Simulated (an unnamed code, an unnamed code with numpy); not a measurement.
# LiF (Griceite): band edges, effective masses and transport, part 2 of 2

Aim: where do the bands of LiF (Griceite) have their extrema, how heavy are electrons and holes, and what Seebeck coefficient follows?

unnamed code; DFT LDA, scalar-relativistic, plane waves, norm-conserving pseudopotentials.

So far, gap (eV): step 7 (effective masses) 8.86.

## (8) Boltzmann transport at constant relaxation time

Boltzmann transport with one relaxation time: doping only moves the chemical potential, and τ drops out of the Seebeck and Hall coefficients.

This step: DFT LDA, scalar-relativistic, plane waves, norm-conserving pseudopotentials (unnamed code with numpy post-processing).

Numbers from this step:

* hole density-of-states mass at 300 K: 20.1 m_e, all valleys
* electron density-of-states mass at 300 K: 0.905 m_e, all valleys; rough where light
* gap used: 8.863 eV

Rigid bands, constant relaxation time; rows that the mesh does not resolve are left out; x, y and z agree. Transport, by row, the first 40 of 48 rows:

```
T (K)  doping (cm^-3, + holes)  mu - E_VBM (eV)  S x (uV/K)  sigma/tau x (1/(Ω m s))  kappa_e/tau x (W/(m K s))  S² sigma/tau x (W/(m K² s))  R_H, B along z (cm³/C)  Lorenz number (1e-8 V²/K²)  conductivity mass (m_e)  minority/majority carriers  mean S with tau ~ 1/DOS (uV/K)
  300                 -1.00e21            9.239       -28.7                  2.73e19                    1.97e14                      2.25e10                 -0.0062                         2.4                     1.03                   1.40e-155                           -15.5
  300                 -3.00e20            9.035       -60.1                  8.81e18                    6.04e13                      3.19e10                 -0.0208                        2.29                     0.96                   1.30e-151                           -38.1
  300                 -1.00e20             8.94      -115.6                  3.00e18                    1.88e13                      4.01e10                 -0.0624                        2.09                    0.939                   1.50e-149                           -84.1
  300                 -3.00e19            8.883      -199.7                  9.06e17                    5.29e12                      3.61e10                  -0.208                        1.95                    0.934                   4.40e-148                          -159.5
  300                 -1.00e19            8.847      -287.6                  3.03e17                    1.72e12                      2.50e10                  -0.623                        1.89                    0.931                   5.40e-147                          -242.9
  300                 -3.00e18            8.813      -388.8                  9.10e16                    5.10e11                      1.38e10                   -2.08                        1.87                    0.929                   6.70e-146                          -342.1
  300                 -1.00e18            8.784      -482.7                  3.03e16                    1.70e11                       7.07e9                   -6.23                        1.86                    0.929                   6.20e-145                          -435.4
  300                 -1.00e17            8.724      -680.8                  3.03e15                    1.69e10                       1.41e9                   -62.3                        1.86                    0.929                   6.30e-143                          -633.2
  300                  1.00e17           0.2592        1046                  8.59e14                     4.28e9                       9.41e8                    39.7                        1.66                     3.28                   6.30e-143                            1020
  300                  1.00e18           0.1997         848                  8.59e15                    4.28e10                       6.18e9                    3.97                        1.66                     3.28                   6.30e-145                           822.1
  300                  3.00e18           0.1713       753.3                  2.58e16                    1.28e11                      1.46e10                    1.32                        1.66                     3.28                   7.00e-146                           727.4
  300                  1.00e19           0.1401       649.6                  8.59e16                    4.28e11                      3.63e10                   0.397                        1.66                     3.28                   6.30e-147                           623.7
  300                  3.00e19           0.1116         555                  2.58e17                    1.28e12                      7.94e10                   0.132                        1.66                     3.28                   7.00e-148                           529.2
  300                  1.00e20           0.0801       451.5                  8.58e17                    4.29e12                      1.75e11                  0.0396                        1.67                     3.28                   6.20e-149                           425.8
  300                  3.00e20           0.0507       357.4                  2.57e18                    1.29e13                      3.28e11                  0.0131                        1.68                     3.29                   6.60e-150                           332.3
  300                  1.00e21            0.016       255.9                  8.48e18                    4.40e13                      5.55e11                  0.0039                        1.73                     3.32                   5.20e-151                           232.1
  600                 -1.00e21            9.232       -56.4                  2.71e19                    3.75e14                      8.64e10                -0.00619                         2.3                     1.04                    1.50e-77                           -32.1
  600                 -3.00e20            9.022      -112.1                  8.67e18                    1.09e14                      1.09e11                 -0.0208                         2.1                    0.975                    2.90e-75                           -77.3
  600                 -1.00e20            8.914      -187.1                  2.95e18                    3.44e13                      1.03e11                 -0.0624                        1.94                    0.955                    7.10e-74                          -145.9
  600                 -3.00e19            8.833        -283                  8.91e17                    9.99e12                      7.14e10                  -0.208                        1.87                    0.949                    1.10e-72                            -238
  600                 -1.00e19            8.771      -375.2                  2.98e17                    3.29e12                      4.19e10                  -0.623                        1.84                    0.947                    1.10e-71                          -328.9
  600                 -3.00e18            8.706      -478.1                  8.94e16                    9.84e11                      2.04e10                   -2.08                        1.84                    0.946                    1.30e-70                          -431.2
  600                 -1.00e18            8.649      -572.5                  2.98e16                    3.28e11                       9.77e9                   -6.23                        1.83                    0.946                    1.20e-69                          -525.5
  600                 -1.00e17             8.53      -770.9                  2.98e15                    3.27e10                       1.77e9                   -62.3                        1.83                    0.946                    1.20e-67                          -723.7
  600                  1.00e17           0.5625        1127                  8.18e14                     8.33e9                       1.04e9                    36.7                         1.7                     3.44                    1.20e-67                               -
  600                  1.00e18           0.4435       928.7                  8.18e15                    8.33e10                       7.06e9                    3.67                         1.7                     3.44                    1.20e-69                           897.3
  600                  3.00e18           0.3866       834.1                  2.45e16                    2.50e11                      1.71e10                    1.22                         1.7                     3.44                    1.30e-70                           802.6
  600                  1.00e19           0.3244       730.3                  8.18e16                    8.33e11                      4.36e10                   0.367                         1.7                     3.44                    1.20e-71                           698.8
  600                  3.00e19           0.2675       635.7                  2.45e17                    2.50e12                      9.92e10                   0.122                         1.7                     3.44                    1.30e-72                           604.2
  600                  1.00e20           0.2049         532                  8.18e17                    8.34e12                      2.31e11                  0.0366                         1.7                     3.45                    1.20e-73                           500.6
  600                  3.00e20           0.1473       437.6                  2.45e18                    2.51e13                      4.70e11                  0.0122                         1.7                     3.45                    1.30e-74                           406.2
  600                  1.00e21           0.0821       334.9                  8.15e18                    8.42e13                      9.14e11                 0.00364                        1.72                     3.46                    1.10e-75                           303.5
  900                 -1.00e21            9.222       -82.4                  2.68e19                    5.32e14                      1.82e11                -0.00619                         2.2                     1.05                    2.10e-51                           -49.2
  900                 -3.00e20                9      -152.6                  8.52e18                    1.54e14                      1.98e11                 -0.0208                           2                    0.993                    1.20e-49                            -111
  900                 -1.00e20            8.872      -235.1                  2.89e18                    4.94e13                      1.60e11                 -0.0623                         1.9                    0.975                    1.90e-48                          -189.3
  900                 -3.00e19            8.763      -334.3                  8.73e17                    1.45e13                      9.76e10                  -0.208                        1.85                    0.968                    2.50e-47                          -286.5
  900                 -1.00e19            8.674      -427.6                  2.92e17                    4.82e12                      5.33e10                  -0.623                        1.84                    0.967                    2.40e-46                          -379.1
  900                 -3.00e18            8.579      -530.9                  8.75e16                    1.44e12                      2.47e10                   -2.08                        1.83                    0.966                    2.70e-45                          -482.2
  900                 -1.00e18            8.493      -625.5                  2.92e16                    4.80e11                      1.14e10                   -6.23                        1.83                    0.966                    2.50e-44                          -576.6
  900                 -1.00e17            8.314      -823.8                  2.92e15                    4.80e10                       1.98e9                   -62.3                        1.83                    0.966                    2.50e-42                            -775
```

Mean of the diagonal. The Seebeck coefficient by p-type doping:

```
p-type doping (cm^-3)  300 K (μV/K)  600 K (μV/K)  900 K (μV/K)
               1.0e17          1046          1127          1172
               1.0e18           848           929           974
               3.0e18           753           834           879
               1.0e19           650           730           775
               3.0e19           555           636           681
               1.0e20           452           532           577
               3.0e20           357           438           482
               1.0e21           256           335           379
```

The density of states by energy, zero at the valence-band maximum; read off at these points:

```
energy (eV)  density of states (states/eV/cell)
      -1.50                                1.53
      -1.00                                1.93
      -0.50                                3.51
      -0.26                                3.71
       0.00                               0.713
       0.50                                   0
       1.00                                   0
       1.50                                   0
       2.00                                   0
       2.50                                   0
       3.00                                   0
       3.50                                   0
       4.00                                   0
       4.50                                   0
       5.00                                   0
       5.50                                   0
       6.00                                   0
       6.50                                   0
       7.00                                   0
       7.50                                   0
       8.00                                   0
       8.50                                   0
       9.00                              0.0365
       9.50                                 0.1
      10.00                               0.182
```

Settings: bands on 22×22×22 points, 2036 star functions (5 a point), sums on 120×120×120; no shift of the gap.

The thermal density-of-states mass of electrons, 0.91 mₑ, agrees with 0.90 mₑ from the curvature and the valley count.

## (9) What came out

| Item | Value |
| --- | --- |
| gap | 8.863 eV, indirect |
| valence-band maximum | Γ–K at 0.15 |
| conduction-band minimum | Γ |
| electron masses (mₑ) | 0.903, 0.903, 0.903 |
| hole masses (mₑ) | 1.19, 3.8, 62.5 |
| hole valleys | 12 |
| Seebeck coefficient at 300 K, n-type 1e19 cm⁻³ (x, y, z) | -288, -288, -288 µV/K |
| Seebeck coefficient at 300 K, p-type 1e19 cm⁻³ (x, y, z) | 650, 650, 650 µV/K |

LiF (Griceite) has an indirect gap of 8.86 eV at this level, from Γ–K at 0.15 to Γ, with conductivity masses of 0.90 mₑ (from the curvature) for electrons and 2.7 mₑ for holes. The conduction valley is nearly isotropic. At 1e20 cm⁻³ and 300 K the power factor over τ is larger for holes, by a factor of 4.4; equal relaxation times are assumed, which favours heavy bands. Between 1e17 and 1e18 cm⁻³ the Seebeck coefficient of holes falls by 198 µV/K, the (k/e) ln 10 = 198 µV/K a decade of a non-degenerate gas. Holes in wide-gap halides tend to trap themselves and hop, and such crystals are hard to dope, so the p-type rows are formal. Semilocal functionals usually give gaps that are too small, and light masses that are too light along with them. The cell is held at the given size, where this functional leaves a pressure of -6.6 GPa; gaps, masses and elastic constants belong to that cell. A valley off the symmetry points is so flat that its masses mean little at room temperature.

Wall times in the study that this comes from, which may hold more runs than are used here (unnamed code, LDA, LiF, 2 atoms, cutoff 1142.9 eV), all on 4 threads of Arm Neoverse N1, shared host:

| run | k-mesh | dense mesh | runs | wall time |
| --- | --- | --- | --- | --- |
| SCF | 8×8×8 | – | 1 | 0.67 s |
| SCF | 10×10×10 | – | 1 | 1.1 s |
| SCF, dense-mesh levels and bands, from a saved state | 10×10×10 | 22×22×22 | 1 | 4.7 s |
| SCF and states at listed k-points, from a saved state | 10×10×10 | – | 3 | 1.2 to 2 s each |

[Launcher and loader lines and one remark on files are left out of these logs.]

[Logs are printed without paths, hosts, clocks, repeated set-up lines and the standing remarks that a program may print on its own settings, such as how far it seeks lower states.]

[Hosts, paths, dates, database ids (printed as entryN), source tags and the programs' standing remarks are cut or masked in the printed files.]
